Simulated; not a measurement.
# Formation energy and levels of the hydrogen interstitial H_i (bond centre, by O) in Al2O3 (R-3c)

Wanted: the transition levels of a hydrogen interstitial in Al2O3 (R-3c), from a cell of 80 host atoms with 1 H put in.

Method: place-levels on PBEsol runs: charge-transition levels and formation energies with image-charge correction and potential alignment at the atomic sites; PAW set soft_1.

Experimental background.

For Al2O3, alpha (corundum) (high-purity reference sample), “Multi-petahertz electron interference in Cr:Al2O3 solid-state material” (2018, pmc:5906618) quotes earlier work: band gap (optical band gap of host from absorption) 8.7 eV [literature value quoted for a high-purity sample; optical absorption edge, temperature …].

This is a report of a sequence of runs, with most program output left out.

### 1. Set-up

The cell holds 81 atoms: 32 Al, 48 O and 1 H. Cell: a = 10.278 Å, b = 10.278 Å, c = 10.278 Å, α = 55.3°, β = 55.3°, γ = 55.3°. It derives from Al2O3 (space group R-3c). Nearest the centre at fractional (0.526, 0.352, 0.449): H81 at 0.00 Å, Al2 at 0.93 Å, O49 at 0.93 Å, O18 at 2.13 Å, O47 at 2.19 Å, O26 at 2.24 Å, Al53 at 2.24 Å, O20 at 2.24 Å.

Known beforehand: the electronic dielectric constant, (3.29, 3.29, 3.26), and the static one, (9.66, 9.66, 11.75), from a response run on this crystal (DFPT, PBEsol) at that run's own cell.

The cell's shortest repeat is 9.5 Å.

### 2. The runs of each charge state

A transition level is the Fermi level at which two charge states cost the same, so each charge needs its own total energy, at its own relaxed structure.

Each atom starts 0.05 Å or so off its site in a random direction. Forces are taken at one point at (¼, ¼, ¼). The cell holds 1 electron more than the neutral one, with a uniform background that keeps it neutral on the whole.

The sampling was tested on the host first: at the k-points planned (1x1x1 shifted 0.25 0.25 0.25) its energy lies 0.004 eV an atom from the dense-mesh value, under the bound of 0.02 eV set for this test; that bounds the host's error, not the defect's.

One of the inputs; charge, spin and start change from state to state.

qm1.relax/input.yaml

```yaml
crystal:
  lattice:
    - [4.77330533, 2.75586912, 8.67524507]
    - [-4.77330533, 2.75586912, 8.67524507]
    - [0.0, -5.51173823, 8.67524507]
  atoms:
    - { symbol: Al, position: [0.3239766, 0.3239766, 0.3239766] }
    - { symbol: Al, position: [0.4260234, 0.4260234, 0.4260234] }
[... 8 atom lines left out ...]
    - { symbol: Al, position: [0.3239766, 0.3239766, 0.8239766] }
[... 4 atom lines left out ...]
    - { symbol: O, position: [0.47208415, 0.125, 0.77791585] }
[... 1 atom line left out ...]
    - { symbol: O, position: [0.375, 0.22208415, 0.52791585] }
[... 1 atom line left out ...]
    - { symbol: O, position: [0.27791585, 0.47208415, 0.625] }
[... 4 atom lines left out ...]
    - { symbol: O, position: [0.22208415, 0.52791585, 0.375] }
    - { symbol: O, position: [0.47208415, 0.625, 0.27791585] }
[... 14 atom lines left out ...]
    - { symbol: Al, position: [0.8239766, 0.3239766, 0.3239766] }
[... 3 atom lines left out ...]
    - { symbol: O, position: [0.72208415, 0.02791585, 0.375] }
[... 1 atom line left out ...]
    - { symbol: O, position: [0.52791585, 0.375, 0.22208415] }
[... 1 atom line left out ...]
    - { symbol: O, position: [0.625, 0.27791585, 0.47208415] }
    - { symbol: O, position: [0.77791585, 0.47208415, 0.125] }
[... 2 atom lines left out ...]
    - { symbol: Al, position: [0.5739766, 0.0739766, 0.5739766] }
    - { symbol: Al, position: [0.6760234, 0.1760234, 0.6760234] }
[... 2 atom lines left out ...]
    - { symbol: O, position: [0.52791585, 0.375, 0.72208415] }
[... 5 atom lines left out ...]
    - { symbol: Al, position: [0.5739766, 0.5739766, 0.0739766] }
[... 1 atom line left out ...]
    - { symbol: O, position: [0.72208415, 0.52791585, 0.375] }
[... 14 atom lines left out ...]
    - { symbol: O, position: [0.77791585, 0.97208415, 0.625] }
    - { symbol: H, position: [0.525524, 0.35206, 0.448988] }
  host:
    repeats: [2, 2, 2]
    atoms:
      - { symbol: Al, position: [0.6479532, 0.6479532, 0.6479532] }
      - { symbol: Al, position: [0.8520468, 0.8520468, 0.8520468] }
      # ... 8 more atoms of the perfect host
total_charge: -1
basis:
  ecutwfc: 420
  xc_grid: 2
hamiltonian:
  xc: pbesol
  pseudopotentials: { kind: paw, paw: { folder: soft_1 }, xc_functional: pbe }
kpoints:
  mp_grid: { grid: [1, 1, 1], shift: [0.25, 0.25, 0.25] }
scf:
  occupations: { method: fixed }
  max_iter: 80
output:
  forces: true
  charged_corrections:
    epsilon: [3.29, 3.29, 3.26]
    static_epsilon: [9.66, 9.66, 11.75]
    defect_position: [0.525524, 0.35206, 0.448988]
relax:
  f_tol: 0.02
  max_steps: 80
  random_displacement: { amplitude: 0.05, seed: 3669 }
checkpoint:
  write: "../qm1.relax.run"
  compress: false
  write_wavefunctions: true
  write_every: 100000
```

Command:

```bash
dft run input.yaml --threads 4 --pin off --max-ram 7536MiB --backend cpu --events-out ev --progress --plain --runs-dir out
```

Defect states can disperse in a cell of this size, so the energy is taken again at a 2×2×2 shifted mesh, on the relaxed structure.

The run of this state that the levels use, under PBEsol:

qm1.point/input.yaml

```yaml
crystal:
  checkpoint: "../qm1.relax.run"
  host: checkpoint
total_charge: -1
basis:
  ecutwfc: 420
  xc_grid: 2
hamiltonian:
  xc: pbesol
  pseudopotentials: { kind: paw, paw: { folder: soft_1 }, xc_functional: pbe }
kpoints:
  mp_grid: { grid: [2, 2, 2], shift: [0.5, 0.5, 0.5] }
scf:
  occupations: { method: fermi_dirac, width: 0.01 }
  max_iter: 80
output:
  forces: true
  eigenvalues: true
  charged_corrections:
    epsilon: [3.29, 3.29, 3.26]
    static_epsilon: [9.66, 9.66, 11.75]
    defect_position: [0.525524, 0.35206, 0.448988]
  eigenstates: { localisation: true }
  populations: true
  band_densities: [{ bands: [v1, v1] }, { bands: [c1, c1] }]
  write_density: true
  write_potential: true
  volumetric_format: npy
checkpoint:
  read: "../qm1.relax.run"
  write: "../qm1.point.run"
  compress: false
  write_wavefunctions: false
  write_every: 100000
```

Relaxations under PBEsol at one point at (¼, ¼, ¼); times on 4 threads of Intel Xeon 6975P-C (Granite Rapids), shared host:

| charge | moment (μB) | occupations | outcome | steps | largest displacement against the far atoms (Å) | time |
| --- | --- | --- | --- | --- | --- | --- |
| −1 | 0 | fixed | converged | 14 | 1.72 | 57 s |
| 0 | 1 | fixed | converged | 13 | 1.72 | 89 s |
| +1 | 0 | fixed | converged | 14 | 1.30 | 53 s |

Single points under PBEsol at a 2×2×2 shifted mesh; times on 4 threads of Intel Xeon 6975P-C (Granite Rapids), shared host:

| charge | moment (μB) | occupations | outcome | time |
| --- | --- | --- | --- | --- |
| −1 | 0 | fermi-dirac | converged | 28 s |
| 0 | 1 | fermi-dirac | converged | 56 s |
| +1 | 0 | fermi-dirac | converged | 31 s |

Distances (Å) from H81 to the nearest atoms after relaxation with PBEsol:

| charge | moment (μB) | 1. | 2. | 3. | 4. | 5. | 6. |
| --- | --- | --- | --- | --- | --- | --- | --- |
| −1 | 0 | Al 1.67 | Al 1.67 | O 2.13 | O 2.13 | O 2.13 | O 2.13 |
| 0 | 1 | Al 1.92 | Al 1.92 | O 2.04 | O 2.04 | O 2.04 | O 2.04 |
| +1 | 0 | O 1.02 | O 1.67 | Al 2.02 | Al 2.12 | O 2.17 | O 2.28 |

### 3. Levels against the band edges, PBEsol

A charged cell interacts with its images and the background, and its potential has another zero than the host's. place-levels removes the first by a point-charge model, screened by the static dielectric constant since the ions have relaxed around the charge, and the second by comparing potentials at atoms far from the defect.

The host is a run of the defect-free crystal in the same cutoffs, grids and k-points, so that basis and sampling errors cancel in part in the differences. The host is run in a cell of 10 atoms on a matching mesh. Its band edges are searched through the zone by a band path, so the gap is smaller than, or equal to, that on the mesh. Chemical potentials are energies per atom of H (H2 molecule), run with the same functional and cutoff.

levels.point.yaml

```yaml
host:
  run: host.point.run
states: [qm1.point.run, q0_M1.point.run, qp1.point.run]
geometry_from:
  qm1.point.run: qm1.relax.run
  q0_M1.point.run: q0_M1.relax.run
  qp1.point.run: qp1.relax.run
  host.point.run: host.relax.run
chemical_potentials:
  H:
    energy: -15.609228
    dataset: "<sha256 of the dataset>"
epsilon: [3.29, 3.29, 3.26]
static_epsilon: [9.66, 9.66, 11.75]
vertical:
  - { from: qm1.point.run, to: qm1.point_neutral.run }
  - { from: qp1.point.run, to: qp1.point_neutral.run }
```

Command:

```bash
dft place-levels levels.point.yaml -- --threads 4 --pin off --max-ram 7536MiB
```

Run time: 0.37 s. Hardware: 4 threads of Intel Xeon 6975P-C (Granite Rapids), shared host.

Under PBEsol the gap is 6.04 eV, (+1/0) 4.81, (0/−1) 3.77 eV; the steps are inverted, so the lowest state changes at (+1/−1) 4.29 eV.

Levels between the charges placed, in eV above the valence top:

|  | gap (eV) | (+1/0) | (0/−1) |
| --- | --- | --- | --- |
| PBEsol | 6.04 | 4.81 | 3.77 |

Corrections by state:

| charge | moment (μB) | image terms and alignment (eV) | band filling (eV) | ε used | over the lowest of its charge, as the program ranks them, band filling apart (eV) |
| --- | --- | --- | --- | --- | --- |
| +1 | 0.0 | 0.241 | - | principal values (9.66, 9.66, 11.75) | 0.000 |
| 0 | 1.0 | 0.000 | - | - | 0.000 |
| −1 | 0.0 | 0.134 | - | principal values (9.66, 9.66, 11.75) | 0.000 |

The charged structures listed were also run neutral, and place-levels reads from each pair, by the potential or the spins, how wide the charge is by which they differ; that can be the carrier of either run.

| charge | rms radius (Å) | spread where it is widest against the cell (Å) | wide from (Å) | reading |
| --- | --- | --- | --- | --- |
| +1 | 4.6 | 2.68 | 1.36 | wide |
| −1 | 1.6 | 0.95 | 1.36 | narrow |

The neutral runs of these pairs need not share the spin of the lowest neutral state, and very wide values only mean spread over the cell.

From the program's caveats on the states, each cut to its opening words:

- charge +1: it parts from the run at its places by a charge that spreads by about 2.7 Å along one vector (1.4 Å or more is wide), by its potential at epsilon [3.29, 3.29, [...]
- charge +1: its displacements don't fall off away from the defect: farther atoms stand 0.012 Å off the host's places
- charge −1: the far atoms show a dipole or second moment of the defect's charge, for which the correction takes or leaves out 0.126 eV: further moments aren't read, and [...]
- charge −1: its displacements don't fall off away from the defect: farther atoms stand 0.024 Å off the host's places

The host's formation energy from the elements is -3.093 eV per atom; it sets how far the chemical potentials can move.

Limit set by the element alone; other compounds of these elements are not counted. Chemical potentials from the elements' reference states: Al 0.00 eV, O -5.15 eV, H 0.00 eV. Formation energies (Al-rich), with the Fermi level at the valence top and at the conduction bottom (gap 6.04 eV):

| charge | at valence top (eV) | at conduction bottom (eV) | correction included (eV) |
| --- | --- | --- | --- |
| +1 | -1.41 | 4.62 | 0.24 |
| 0 | 3.39 | 3.39 | 0.00 |
| −1 | 7.16 | 1.12 | 0.13 |

(Fermi level (eV), lowest formation energy (eV)): (0.00, -1.41), (0.55, -0.87), (1.10, -0.32), (1.65, 0.23), (2.19, 0.78), (2.74, 1.33), (3.30, 1.88), (3.84, 2.43), (4.39, 2.77), (4.94, 2.22), (5.49, 1.67), (6.04, 1.12)

Limit set by the element alone; other compounds of these elements are not counted. Chemical potentials from the elements' reference states: O 0.00 eV, Al -7.73 eV, H 0.00 eV. Formation energy by charge state (O-rich; gap 6.04 eV):

| charge | at valence top (eV) | at conduction bottom (eV) | correction included (eV) |
| --- | --- | --- | --- |
| +1 | -1.41 | 4.62 | 0.24 |
| 0 | 3.39 | 3.39 | 0.00 |
| −1 | 7.16 | 1.12 | 0.13 |

```
Fermi level (eV)  lowest formation energy (eV)
            0.00                         -1.41
            0.55                         -0.87
            1.10                         -0.32
            1.65                          0.23
            2.19                          0.78
            2.74                          1.33
            3.30                          1.88
            3.84                          2.43
            4.39                          2.77
            4.94                          2.22
            5.49                          1.67
            6.04                          1.12
```

### 4. The same at the relaxations' own k-points

The relaxations' own energies give the levels at their sampling, for comparison.

levels.relax_mesh.yaml

```yaml
host:
  run: host.relax.run
states: [qm1.relax.run, q0_M1.relax.run, qp1.relax.run]
chemical_potentials:
  H:
    energy: -15.609228
    dataset: "<sha256 of the dataset>"
```

Command:

```bash
dft place-levels levels.relax_mesh.yaml -- --threads 4 --pin off --max-ram 7536MiB
```

It took 0.1 s on 4 threads.

Levels between neighbouring charges, in eV above the valence top:

|  | gap (eV) | (+1/0) | (0/−1) |
| --- | --- | --- | --- |
| one point at (¼, ¼, ¼) | 6.04 | 4.79 | 3.72 |
| a 2×2×2 shifted mesh | 6.04 | 4.81 | 3.77 |

Going from one point at (¼, ¼, ¼) to a 2×2×2 shifted mesh moves the levels that carry no band-filling term by up to 0.05 eV and formation energies against the elements by up to 0.06 eV.

### 5. Levels against the band edges, r2SCAN

r2SCAN on the same structure is run to see how far the result rests on the functional, though not on the errors that semilocal functionals share; the sampling changes too, to one point at (¼, ¼, ¼), so differences hold both changes.

qm1.r2scan/input.yaml

```yaml
crystal:
  checkpoint: "../qm1.relax.run"
  host: checkpoint
total_charge: -1
basis:
  ecutwfc: 500
  xc_grid: 2
hamiltonian:
  xc: r2scan
  pseudopotentials: { kind: paw, paw: { folder: soft_1 } }
kpoints:
  mp_grid: { grid: [1, 1, 1], shift: [0.25, 0.25, 0.25] }
scf:
  occupations: { method: fermi_dirac, width: 0.01 }
  max_iter: 80
output:
  forces: true
  eigenvalues: true
  charged_corrections:
    epsilon: [3.29, 3.29, 3.26]
    static_epsilon: [9.66, 9.66, 11.75]
    defect_position: [0.525524, 0.35206, 0.448988]
  eigenstates: { localisation: true }
  populations: true
  band_densities: [{ bands: [v1, v1] }, { bands: [c1, c1] }]
  write_density: true
  write_potential: true
  volumetric_format: npy
  elf: true
checkpoint:
  write: "../qm1.r2scan.run"
  compress: false
  write_wavefunctions: false
  write_every: 100000
```

Wall time 14 s (4 threads); peak memory 1.7 GiB.

levels.r2scan.yaml

```yaml
host:
  run: host.r2scan.run
  levels_from: { run: edges.r2scan.run }
states: [qm1.r2scan.run, q0_M1.r2scan.run, qp1.r2scan.run]
geometry_from:
  qm1.r2scan.run: qm1.relax.run
  q0_M1.r2scan.run: q0_M1.relax.run
  qp1.r2scan.run: qp1.relax.run
  host.r2scan.run: host.relax.run
chemical_potentials:
  H:
    energy: -15.945394
    dataset: "<sha256 of the dataset>"
```

Command:

```bash
dft place-levels levels.r2scan.yaml -- --threads 4 --pin off --max-ram 7536MiB
```

Elapsed: 0.23 s, on 4 threads.

Under r2SCAN the gap is 7.03 eV, (+1/0) 5.09, (0/−1) 4.11 eV; the steps are inverted, so the lowest state changes at (+1/−1) 4.60 eV.

### 6. Another choice

In this try the input is made faulty on purpose, to show what that does.

Another version of the file is tried.

levels.try0.yaml is levels.point.yaml with these lines changed:

```diff
-  H:
-    energy: -15.609228
-    dataset: "<sha256 of the dataset>"
+  H: -15.609228
```

Command:

```bash
dft place-levels levels.try0.yaml -- --threads 4 --pin off --max-ram 7536MiB
```

Run time: 0.01 s. Hardware: 4 threads of Intel Xeon 6975P-C (Granite Rapids), shared host.

The change: chemical potentials as bare numbers.

No levels were formed: the file was rejected.

### 7. A changed set-up

The levels are placed again with one choice changed, to see how much they rest on it.

levels.try1.yaml is levels.point.yaml with these lines changed:

```diff
-epsilon: [3.29, 3.29, 3.26]
-static_epsilon: [9.66, 9.66, 11.75]
+epsilon: 500.0
+static_epsilon: 500.0
```

Command:

```bash
dft place-levels levels.try1.yaml -- --threads 4 --pin off --max-ram 7536MiB
```

Elapsed: 0.27 s, on 4 threads of Intel Xeon 6975P-C (Granite Rapids), shared host.

The change: a very large dielectric constant, which removes the point-charge term and changes the alignment.

Levels in eV above the valence top; the changed ones are not the defect's:

|  | gap (eV) | (+1/0) | (0/−1) |
| --- | --- | --- | --- |
| changed | 6.04 | 4.96 | 3.61 |
| as set up | 6.04 | 4.81 | 3.77 |

The largest shift is 0.15 eV.

### 8. The ladder

Levels between neighbouring charges, in eV above each run's own valence top:

|  | gap (eV) | (+1/0) | (0/−1) | CPU time a state at this stage (restarts are quicker than cold starts) |
| --- | --- | --- | --- | --- |
| PBEsol, 2×2×2 shifted mesh | 6.04 | 4.81 | 3.77 | 2.3 min |
| r2SCAN on PBEsol structures, (¼, ¼, ¼) | 7.03 | 5.09 | 4.11 | 79 s |

### 9. Summary of results

```yaml
gap_of_the_host: 6.04 eV (PBEsol)
level_plus_1_over_0: 4.81 eV above the valence top, not a change between lowest states
level_0_minus_1: 3.77 eV above the valence top, not a change between lowest states
level_plus_1_minus_1: 4.29 eV above the valence top
lowest_of_the_charges_placed_just_above_the_valence_top_0p02_ev: +1
lowest_of_the_charges_placed_just_below_the_conduction_bottom_0p02_ev: −1
lowest_formation_energy_at_mid_gap_of_the_charges_run_al_rich: 1.60 eV
lowest_formation_energy_at_mid_gap_of_the_charges_run_o_rich: 1.60 eV
```

In words: Of the charges placed (−1, 0 and +1), the lowest changes at 4.29 eV (+1/−1) above the valence top, in a gap of 6.04 eV. (+1/−1) passes over charge 0, which lies 0.52 eV above the two there; a lower structure or spin state of it, if missed, would change that. Charges above +1 and below −1 were not placed, so these runs say nothing of levels that involve them. States placed: +1 at 0 μB; 0 at 1 μB; −1 at 0 μB. Other spin states or structures, where not listed, weren't placed. At charge −1, 0 and +1 the atom put in ends up to 1.7 Å from its starting place, so the name tells the start alone and the levels can join different sites. H is taken at its element; compounds, which aren't counted here, bound the chemical potentials and would shift these formation energies. Going from one point at (¼, ¼, ¼) to a 2×2×2 shifted mesh moves the levels that carry no band-filling term by up to 0.05 eV and formation energies against the elements by up to 0.06 eV. Limits: PBEsol makes the gap too small and tends to spread out bound carriers; where a gas molecule sets a chemical potential or the host's formation energy, its binding is uncorrected.

Calculation against experiment:

```
                                                                                                 quantity  measured           PBEsol           r2SCAN
band gap (least gap of the host; the measured gap is an optical one, which needn't be the least gap) (eV)       8.7  6.04 (-2.66 eV)  7.03 (-1.67 eV)
```

Measured values from pmc:5906618 (2018).

**Verdict.** For the band gap, of the levels listed nearest comes r2SCAN (-1.67 eV, a clear miss) and farthest PBEsol (-2.66 eV, a clear miss). Local and semilocal functionals usually give gaps below the measured ones. An optical gap can lie under the band gap by the exciton's binding. Zero-point and thermal motion shift the measured gap.

[Logs are printed without paths, hosts, clocks, repeated set-up lines and the standing remarks that a program may print on its own settings, such as how far it seeks lower states.]

[Hosts, paths, dates, database ids (printed as entryN), source tags and the programs' standing remarks are cut or masked in the printed files.]

[Where a table of states has a column of steps, it counts the stored structures, which are thinned; the runs took as many ionic steps or more.]

[A defect's name tells the site on which it was built; relaxed atoms can leave that site.]

[For some hosts the program warned that the k-mesh of the response run may be too coarse for force constants and the static dielectric constant; such warnings are not shown here.]
